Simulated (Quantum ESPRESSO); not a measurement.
Computed results, one entry a study. Some values are withheld and marked by numbers in brackets.

### Angle-resolved view of monolayer T-MgI2, strain +4 %

The cell holds 3 atoms: 2 I and 1 Mg. Cell: a = 4.306 Å, b = 4.306 Å, c = 18.440 Å, α = 90.0°, β = 90.0°, γ = 120.0°. It derives from MgI2. How the cell was made: sheets cut from a layered crystal; 1 sheet; biaxial strain (%): 4.; then relaxed. Regions: L1, 1 atom (1 I); L2, 1 atom (1 Mg); L3, 1 atom (1 I). Vacuum lies along c.

```
CELL_PARAMETERS angstrom
4.30560 0.00000 0.00000
-2.15280 3.72876 0.00000
0.00000 0.00000 18.44000
ATOMIC_POSITIONS crystal
I 0.33333 0.66667 0.58646
Mg 0.00000 0.00000 0.50000
I 0.66667 0.33333 0.41354
```

| Item | Value |
| --- | --- |
| method | DFT, PBEsol, plane waves, ultrasoft GBRV pseudopotentials, scalar-relativistic |
| program | Quantum ESPRESSO 7.5 |
| settings of one run | cutoff 544.2 eV, 6×6×1 k-mesh, fd occupations, smearing width 0.02 eV, gbrv-pbesol-1.5, 20 bands, spectral half width 0.2 eV, supercell matrix ([1, 0, 0], [0, 1, 0], [0, 0, 1]), primitive lattice ([4.3056, 0.0, 0.0], [-2.1528, 3.728757, 0.0], [0.0, 0.0, 18.440003]) Å, weights of the smooth orbitals' plane-wave coefficients, renormalised |
| notes | Spin–orbit coupling is left out, which matters for the heavy atoms here. The affinity uses the Kohn–Sham gap, which is too small, so the true affinity is lower and the true ionisation potential usually higher. |
| ionisation potential | [1] |
| electron affinity (Kohn–Sham) | 2.99 eV |

Q: Give the missing entries.

[1] ionisation potential (MgI2): 6.71 eV. The valence top of monolayer T-MgI2, strain +4 % lies 6.71 eV below the vacuum and the lowest empty level 2.99 eV.

Wall times in the study that this comes from, which may hold more runs than are used here (MgI2, 3 atoms, cutoff 544.2 eV), on shared hosts:

| program | run | level | k-mesh | hardware | wall time |
| --- | --- | --- | --- | --- | --- |
| Quantum ESPRESSO's pw.x | relaxation of atoms | PBEsol+D3(BJ) | 6×6×1 | 4 MPI ranks of Intel Xeon at 2.70GHz | 3.2 min |
| Quantum ESPRESSO's pw.x | SCF | PBEsol | 6×6×1 | 4 MPI ranks of Intel Xeon at 2.70GHz | 40 s |
| Quantum ESPRESSO's pp.x and average.x | post-processing | PBEsol | 6×6×1 | 1 thread of Intel Xeon at 2.70GHz | 4.8 s |
| Quantum ESPRESSO's pw.x | bands at fixed density | PBEsol | – | 4 MPI ranks of Intel Xeon at 2.70GHz | 50 s |

Each time is that of one step. Some steps read the files of earlier runs, which need not all be listed here.

[Logs are printed without paths, hosts, clocks, repeated set-up lines and the standing remarks that a program may print on its own settings, such as how far it seeks lower states.]

[Hosts, paths, dates, database ids (printed as entryN), source tags and the programs' standing remarks are cut or masked in the printed files.]

[Maps of the electrostatic potential energy from the unnamed code leave out the sawtooth potential of an applied field or a dipole correction, so their vacuum need not be flat; work functions include it.]
